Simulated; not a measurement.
# B2O3 (Cmc2_1), small polaron or free hole, part 2 of 2

Question: is an added hole in B2O3 (Cmc2_1) a free carrier or a small polaron? The trial puts it on one O atom. The model is a cell of 80 host atoms; several levels of theory are compared, with their cost.

Plane-wave PAW DFT, PBEsol+U; relaxation of all atoms of a supercell at fixed charge in a uniform background; PAW set soft_1.

So far. Step 2 (Relaxation with the hole, PBEsol+U (8 eV)): Largest moments: 0.67 μB on O56, 0.02 μB on O17 and 0.02 μB on O80. The sizes of the moments in the atoms' spheres add to about 0.7 μB, shared by 1.2 atoms in effect, 99 % of it within 3.2 Å of the largest: the carrier is localised at or next to the trial site. Step 3 (The states that it is compared with): Among the unlike neighbours of O56, the distance changes most, or as much as any, to B12, from 1.37 to 1.54 Å.

## 4. States in the gap, PBEsol+U (8 eV)

A single point on the relaxed atoms asks for the levels and how far each is spread.

Contents of qp1_M1_trap.U8/input.yaml:

```yaml
crystal:
  checkpoint: "../qp1_M1_trap.U8relax.run"
  host: checkpoint
total_charge: 1
basis:
  ecutwfc: 420
  xc_grid: 2
hamiltonian:
  xc: pbesol
  hubbard:
    sites: [{ species: O, l: p, u_eff: 8.0 }]
    projectors: ortho-atomic
  pseudopotentials: { kind: paw, paw: { folder: soft_1 }, xc_functional: pbe }
kpoints:
  mp_grid: { grid: [1, 1, 1] }
magnetization:
  spin_polarized: true
  initial_magnetization: 1
  spin_locking: { lock_magnetization: hard }
scf:
  occupations: { method: fixed }
  max_iter: 80
output:
  forces: true
  charged_corrections:
    epsilon: [3.12, 2.97, 3.02]
    static_epsilon: [6.34, 6.26, 6.28]
    defect_position: [0.622449, 0.377551, 0.500002]
  eigenvalues: true
  eigenstates: { localisation: true }
  populations: true
  efg: {}
  write_density: true
  write_potential: true
  volumetric_format: npy
checkpoint:
  read: "../qp1_M1_trap.U8relax.run"
  write: "../qp1_M1_trap.U8.run"
  compress: false
  write_wavefunctions: true
  write_every: 100000
```

Started as:

```console
> dft run input.yaml --threads 4 --pin off --max-ram 9420MiB --backend cpu --events-out ev --progress --plain --runs-dir out
```

The job ended after 16 s (4 threads of Arm Neoverse V1, shared host; peak memory 1.2 GiB; 61 s of CPU time).

From eigenstates.tsv, first k-point; energies on the run's zero. The participation number counts the atoms that a state is spread over, of 80; bands count from 0.

```
spin  band  energy (eV)  occupation  participation  largest share on  share
down   185        3.144        1.00            7.4               O46   0.26
down   186        3.159        1.00            6.9                O6   0.26
down   187        3.255        1.00           15.4               O36   0.19
down   188        3.319        1.00           17.5               O36   0.16
down   189        3.368        1.00           20.9               O45   0.08
down   190        3.423        1.00           15.8               O26   0.14
down   191        7.715        0.00            1.5               O56   0.81
down   192       14.365        0.00           11.0               B12   0.18
down   193       14.446        0.00           56.8               B12   0.05
down   194       14.514        0.00           52.6                B4   0.05
down   195       14.536        0.00           44.3               B14   0.05
  up   186        3.143        1.00            7.3               O46   0.26
  up   187        3.158        1.00            6.8                O6   0.26
  up   188        3.257        1.00           15.7               O36   0.19
  up   189        3.316        1.00           17.3               O36   0.16
  up   190        3.366        1.00           21.0               O45   0.08
  up   191        3.422        1.00           15.7               O26   0.14
  up   192       14.135        0.00            9.2               B12   0.20
  up   193       14.427        0.00           60.9               B12   0.04
  up   194       14.511        0.00           51.6                B4   0.05
  up   195       14.531        0.00           48.4               B12   0.05
  up   196       14.722        0.00           52.2                B4   0.04
```

Under PBEsol+U (8 eV) at the zone centre alone, the highest filled state is spin down, spread over 16 of 80 atoms, and the lowest empty one, 4.29 eV above it, is spin down, spread over 2 of 80 atoms.

Valence electrons by atom (Löwdin), nearest atoms first, with the excess over far atoms of the same element, which can also hold differences between inequivalent host sites (the log counts sites from 0):

```csv
atom,distance from the centre (Å),electrons,excess
O56,0.19,6.068,-0.344
B12,1.57,2.270,-0.013
B73,1.58,2.270,-0.013
O48,2.34,6.368,-0.044
O49,2.34,6.368,-0.044
O9,2.43,6.366,-0.046
O68,2.43,6.366,-0.046
O17,2.47,6.364,-0.048
```

The largest moments in the atoms' spheres: O56 0.67, O80 0.02, O17 0.02, B73 -0.01, B12 -0.01, O48 0.00 μB.

Contact couplings A = (2/3) μ0 ge μB gN μN ρs / (2S h), for each element's most abundant magnetic isotope:

```
atom  isotope  distance from the centre (Å)  contact spin density (e/Å³)  A (MHz)
 O56      17O                          0.19                        0.470    -42.2
 B12      11B                          1.57                      -0.0724    -15.4
 B73      11B                          1.58                      -0.0724    -15.4
 O17      17O                          2.47                        0.130    -11.7
 O80      17O                          2.47                        0.130    -11.7
  O9      17O                          2.43                      -0.0122      1.1
 O68      17O                          2.43                      -0.0122      1.1
 B14      11B                          3.28                     -0.00356     -0.8
 B71      11B                          3.28                     -0.00356     -0.8
 O15      17O                          4.45                      0.00574     -0.5
```

Spin density in the ab plane at fractional z = 0.500, through the centre, with atoms of O and B within 0.45 Å of it.

Ten even steps from '0' (0.0 e/Å³) to '9' (1.4 e/Å³), each cell a mean:
```
0000000000000000000000000
0000000000000000000000000
0000000000000000000000000
0000000000000000000000000
0000000000000000000000000
0000000000000000000000000
0000000000000000000000000
0000000000000000000000000
0000000000000000000000000
0000000000000000000000000
0000000000000000000000000
0000000000000000000000000
0000000000000000000000000
0000000000000012000000000
0000000000000029600000000
0000000000000003410000000
0000000000000000000000000
0000000000000000000000000
0000000000000000000000000
0000000000000000000000000
0000000000000000000000000
0000000000000000000000000
0000000000000000000000000
0000000000000000000000000
```
Columns run along a (9.1 Å), rows up along b (9.1 Å). Atoms in or near the plane, at fractional coordinates: O at (0.04, 0.17), O at (0.33, 0.46), B at (0.48, 0.33), B at (0.16, 0.01), O at (0.11, 0.39), O at (0.04, 0.67), O at (0.33, 0.96), B at (0.49, 0.84), B at (0.16, 0.51), O at (0.11, 0.89), O at (0.54, 0.17), O at (0.83, 0.46), B at (0.00, 0.34), B at (0.66, 0.00) and more.

Electrostatic potential energy in the ab plane at fractional z = 0.500, through the centre, with atoms of O and B within 0.45 Å of it. With pseudopotentials it is smooth inside the atoms' cores, unlike the true potential.

Ten even steps from '_' (-36 eV) to '@' (14 eV), each cell a mean:
```
%%**==--....++....--##%%%%##++==::__----....**%%%%
##--....==++##==....++**##++....::++****::..--****
--::____::##%%%%**++++::..==..__..++%%%%##++++==..
__--::..--##@@@@@@%%**..__..--....++@@@@@@@@%%==__
__::****##@@@@@@@@@@%%++....++****%%@@@@@@@@%%##--
==++##%%@@@@@@@@@@@@@@%%++==**%%@@@@@@@@@@@@@@%%##
::--##@@@@@@@@@@@@@@@@%%==::++%%@@@@@@@@@@@@@@@@**
::..--%%@@@@@@@@@@@@@@@@==....**%%@@@@@@@@@@@@@@##
++::::##%%@@@@@@@@@@@@@@%%--..==##%%@@@@@@@@@@@@@@
%%**==++##%%@@@@@@@@@@@@@@%%++====**%%@@@@@@@@@@@@
@@%%==..::**%%%%@@@@@@@@@@%%##--__::**%%%%@@@@@@@@
@@%%++____::**--==%%@@@@@@@@%%==____--==--**@@@@@@
%%**==--..::++....--##%%%%%%****==::----....**%%%%
##--....==**##==....++####**::..--**##**::..--****
----____::##%%%%**====::--**..____++%%%%%%**++==..
__::::..::##@@@@@@%%==____--==....==%%@@@@%%%%++__
__::******@@@@@@@@%%##--__..****++##@@@@@@@@%%##--
==++##%%@@@@@@@@@@@@%%##====**%%@@@@@@@@@@@@@@%%##
::--**@@@@@@@@@@@@@@@@%%--::++%%@@@@@@@@@@@@@@@@**
::..--%%@@@@@@@@@@@@@@@@==....**@@@@@@@@@@@@@@@@##
++::::##%%@@@@@@@@@@@@@@%%--..==%%@@@@@@@@@@@@@@@@
%%**++**##%%@@@@@@@@@@@@@@%%++++**%%@@@@@@@@@@@@@@
@@%%==..::**%%%%@@@@@@@@@@%%##--::==##%%@@@@@@@@@@
@@%%++____::++--==%%@@@@@@@@##--____++==--**@@@@@@
```
Columns run along a (9.1 Å; values clipped at the 3rd and 97th percentile), rows up along b (9.1 Å). Atoms in or near the plane, at fractional coordinates: O at (0.04, 0.17), O at (0.33, 0.46), B at (0.48, 0.33), B at (0.16, 0.01), O at (0.11, 0.39), O at (0.04, 0.67), O at (0.33, 0.96), B at (0.49, 0.84), B at (0.16, 0.51), O at (0.11, 0.89), O at (0.54, 0.17), O at (0.83, 0.46), B at (0.00, 0.34), B at (0.66, 0.00) and more.

Valence density in the ab plane at fractional z = 0.500, through the centre, with atoms of O and B within 0.45 Å of it. It is the smooth field of the valence electrons, not physical close to the nuclei.

Ten even steps from '_' (0.0 e/Å³) to '@' (7.7 e/Å³), each cell a mean:
```
__..::....__..==++--______..::::..__..::++==..____
..--**++::____::====..____::++**--..__..--==::..__
..--%%@@==______........__::++@@##::______......__
__..--**==..______________..::++**::______________
____......____________________......______________
....____________________....____________________..
----..__________________::--::__________________..
==++::__________________::++==..________________..
::==--..________________..--==::__________________
__..::..____________________..::..________________
______..______________________..__________________
____________..::::__________________..::::..______
__..::....__..==++--________......__..::++==..____
..--**++::____::====..____..==++::____..--==::..__
..--%%@@==..____..::....__..==%%**::______......__
__..--**==..________________::==++::______________
____......____________________......______________
....____________________....____________________..
----..__________________::--::__________________..
==++::__________________::++==..________________..
::==--..________________..--==::__________________
__......____________________....__________________
__________________________________________________
__________....::::__________________..::::..______
```
Columns run along a (9.1 Å), rows up along b (9.1 Å). Atoms in or near the plane, at fractional coordinates: O at (0.04, 0.17), O at (0.33, 0.46), B at (0.48, 0.33), B at (0.16, 0.01), O at (0.11, 0.39), O at (0.04, 0.67), O at (0.33, 0.96), B at (0.49, 0.84), B at (0.16, 0.51), O at (0.11, 0.89), O at (0.54, 0.17), O at (0.83, 0.46), B at (0.00, 0.34), B at (0.66, 0.00) and more.

Uncorrected and at zero smearing, the relaxed cell lies 1.46 eV below the carrier in the undistorted cell.

## 5. Placing the level against the band edges

A charged cell interacts with its images and has another zero of potential than the host, so place-levels corrects and aligns it with a run of the defect-free crystal.

Contents of levels.U8.yaml:

```yaml
host:
  run: host.U8.run
states: [qp1_M1_trap.U8.run, q0_ideal.U8.run]
geometry_from:
  qp1_M1_trap.U8.run: qp1_M1_trap.U8relax.run
  q0_ideal.U8.run: q0_ideal.U8relax.run
  host.U8.run: host.U8relax.run
chemical_potentials: {}
```

Started as:

```console
> dft place-levels levels.U8.yaml -- --threads 4 --pin off --max-ram 9420MiB
```

It took 0.2 s on 4 threads.

Counted from the neutral cell, this state lies 1.08 eV below a free hole at the valence top.

## 6. Koopmans check

With the atoms held, the hole is filled again. If the energy is linear in the filling of the trapped state, its one-particle level equals the difference of the two total energies; the miss tells whether the cure for self-interaction is too weak or too strong.

Contents of vertical.U8.yaml:

```yaml
host:
  run: host.U8.run
states: [qp1_M1_trap.U8.run, q0_ideal.U8.run]
geometry_from:
  qp1_M1_trap.U8.run: qp1_M1_trap.U8relax.run
  q0_ideal.U8.run: q0_ideal.U8relax.run
  host.U8.run: host.U8relax.run
  qp1_M1_trap.U8.at_q0.run: qp1_M1_trap.U8relax.run
chemical_potentials: {}
epsilon: [3.12, 2.97, 3.02]
static_epsilon: [6.34, 6.26, 6.28]
vertical:
  - { from: qp1_M1_trap.U8.run, to: qp1_M1_trap.U8.at_q0.run, alignment: { sites: { defect_position: [0.622449, 0.377551, 0.500002] } } }
```

Started as:

```console
> dft place-levels vertical.U8.yaml -- --threads 4 --pin off --max-ram 9420MiB
```

The job ended after 0.3 s (4 threads).

For the trial state:

| vertical level from total energies (eV) | its correction (eV) | one-particle level at charge +1 (eV) | at charge 0 (eV) |
| --- | --- | --- | --- |
| 3.05 | 0.06 | 3.51 | 2.71 |

All above the valence top and corrected for the images. The level at charge +1 misses the vertical level by 0.46 eV, less than the image corrections that enter it (-0.77 eV on the one-particle level, 0.06 eV on the vertical one), so the test is rough.

## 7. Relaxing again with PBEsol+U (1 eV)

U goes from 8.0 to 1.0 eV, from the same distorted start, to see how the trapping follows it. The final points of this step sample one point at (¼, ¼, ¼), those of the first the zone centre alone.

Contents of qp1_M1_trap.U1relax/input.yaml:

```yaml
crystal:
  lattice:
    - [7.82436686, -4.62351441, 0.0]
    - [7.82436686, 4.62351441, 0.0]
    - [0.0, 0.0, 8.26785375]
  atoms:
    - { symbol: B, position: [0.003135, 0.161969, 0.283844] }
    - { symbol: B, position: [0.496865, 0.338031, 0.033844] }
[... 6 atom lines left out ...]
    - { symbol: O, position: [0.330163, 0.460475, 0.459306] }
[... 2 atom lines left out ...]
    - { symbol: B, position: [0.474125, 0.330864, 0.540012] }
[... 35 atom lines left out ...]
    - { symbol: O, position: [0.539525, 0.169837, 0.459306] }
    - { symbol: O, position: [0.830163, 0.460475, 0.459306] }
[... 6 atom lines left out ...]
    - { symbol: O, position: [0.622449, 0.377551, 0.500002], spin: 1.0 }
[... 16 atom lines left out ...]
    - { symbol: B, position: [0.669136, 0.525875, 0.540012] }
[... 6 atom lines left out ...]
    - { symbol: O, position: [0.669837, 0.539525, 0.709306] }
  host:
    repeats: [2, 2, 2]
    atoms:
      - { symbol: B, position: [0.00627, 0.323938, 0.567688] }
      - { symbol: B, position: [0.99373, 0.676062, 0.067688] }
      # ... 8 more atoms of the perfect host
total_charge: 1
basis:
  ecutwfc: 420
  xc_grid: 2
hamiltonian:
  xc: pbesol
  hubbard:
    sites: [{ species: O, l: p, u_eff: 1.0 }]
    projectors: ortho-atomic
  pseudopotentials: { kind: paw, paw: { folder: soft_1 }, xc_functional: pbe }
kpoints:
  mp_grid: { grid: [1, 1, 1] }
magnetization:
  spin_polarized: true
  initial_magnetization: 1
  spin_locking: { lock_magnetization: hard }
scf:
  occupations: { method: fixed }
  max_iter: 80
output:
  forces: true
  charged_corrections:
    epsilon: [3.12, 2.97, 3.02]
    static_epsilon: [6.34, 6.26, 6.28]
    defect_position: [0.622449, 0.377551, 0.500002]
relax:
  f_tol: 0.02
  max_steps: 60
  random_displacement: { amplitude: 0.02, seed: 7913 }
checkpoint:
  write: "../qp1_M1_trap.U1relax.run"
  compress: false
  write_wavefunctions: true
  write_every: 100000
```

Started as:

```console
> dft run input.yaml --threads 4 --pin off --max-ram 9420MiB --backend cpu --events-out ev --progress --plain --runs-dir out
```

Wall time 1.9 min (4 threads); peak memory 1.2 GiB.

The relaxation took 9 steps and gained 1.66 eV from the distorted start.

From the single point at the end of this step. The sizes of the moments in the atoms' spheres add to about 0.7 μB, shared by more than 30 atoms in effect: the carrier has spread out.

No level is given here: the program refused to align this charged cell with the host.

## 8. Relaxing again with PBEsol

The relaxed structure is now handed to a plain semilocal functional and relaxed again, to see what is left without exact exchange or U. The start is the structure of PBEsol+U (8 eV).

Contents of qp1_M1_trap.semirelax/input.yaml:

```yaml
crystal:
  checkpoint: "../qp1_M1_trap.U8relax.run"
  host: checkpoint
total_charge: 1
basis:
  ecutwfc: 420
  xc_grid: 2
hamiltonian:
  xc: pbesol
  pseudopotentials: { kind: paw, paw: { folder: soft_1 }, xc_functional: pbe }
kpoints:
  mp_grid: { grid: [1, 1, 1] }
magnetization:
  spin_polarized: true
  initial_magnetization: 1
  spin_locking: { lock_magnetization: hard }
scf:
  occupations: { method: fermi_dirac, width: 0.01 }
  max_iter: 80
output:
  forces: true
  charged_corrections:
    epsilon: [3.12, 2.97, 3.02]
    static_epsilon: [6.34, 6.26, 6.28]
    defect_position: [0.622449, 0.377551, 0.500002]
relax:
  f_tol: 0.02
  max_steps: 60
  escape_saddle: false
checkpoint:
  write: "../qp1_M1_trap.semirelax.run"
  compress: false
  write_wavefunctions: true
  write_every: 100000
```

It took 71 s on 4 threads; peak memory 1.2 GiB; 4.6 min of CPU time.

The relaxation took 7 steps and gained 1.15 eV, a gain that holds the host's own adjustment to the other functional too.

From the single point at the end of this step. The sizes of the moments in the atoms' spheres add to about 0.7 μB, shared by more than 30 atoms in effect: the carrier has spread out.

No level is given here: the program refused to align this charged cell with the host.

## 9. All levels of theory side by side

```
level of theory    atoms                k-points  gap (eV)  atoms that share the moment  localised  energy against the free hole (eV)  Koopmans miss (eV)  time for the trial state
PBEsol+U (8 eV)  relaxed   the zone centre alone     10.73                          1.2        yes                              -1.08                0.46                   4.2 min
PBEsol+U (1 eV)  relaxed  one point at (¼, ¼, ¼)         -                 more than 30         no                                  -                   -                   2.6 min
         PBEsol  relaxed   the zone centre alone         -                 more than 30         no                                  -                   -                      82 s
```

## 10. Outcome

```
carrier localised (PBEsol+U (8 eV))                        : yes
carrier localised (PBEsol+U (1 eV))                        : no
carrier localised (PBEsol)                                 : no
energy of the hole against its band edge (PBEsol+U (8 eV)) : -1.08 eV
```

**Reading.** With PBEsol+U (8 eV) the hole is localised, mostly on O56, and lies 1.08 eV below the free carrier: a stable small polaron at this level. Among the unlike neighbours of O56, the distance changes most, or as much as any, to B12, from 1.37 to 1.54 Å (PBEsol+U (8 eV)). The answer hangs on the method: localised after relaxing with PBEsol+U (8 eV), spread with PBEsol+U (1 eV) and PBEsol. Semilocal functionals favour spread carriers, so their answer alone decides nothing. The Koopmans misses (0.46 eV with PBEsol+U (8 eV)) allow no firm verdict on self-interaction, since a miss is smaller than the correction that enters it. The point with the carrier in the undistorted cell ran without the search for lower states. Also tried and left out, since a run failed, ran out of time or is in doubt: PBEsol+U (5 eV). The rows differ in their k-points too, so differences between them mix the functional with the sampling. One trial site was relaxed, so another site or form can lie lower. What this leaves open: sampling at the zone centre alone can move energies of charged and open-shell states by tenths of an eV or more in cells of this size; the images are only 8.3 Å apart; gap and trapping depend on the U chosen (O p 8.0 eV).

[Logs are printed without paths, hosts, clocks, repeated set-up lines and the standing remarks that a program may print on its own settings, such as how far it seeks lower states.]

[Hosts, paths, dates, database ids (printed as entryN), source tags and the programs' standing remarks are cut or masked in the printed files.]

[For some hosts the program warned that the k-mesh of the response run may be too coarse for force constants and the static dielectric constant; such warnings are not shown here.]
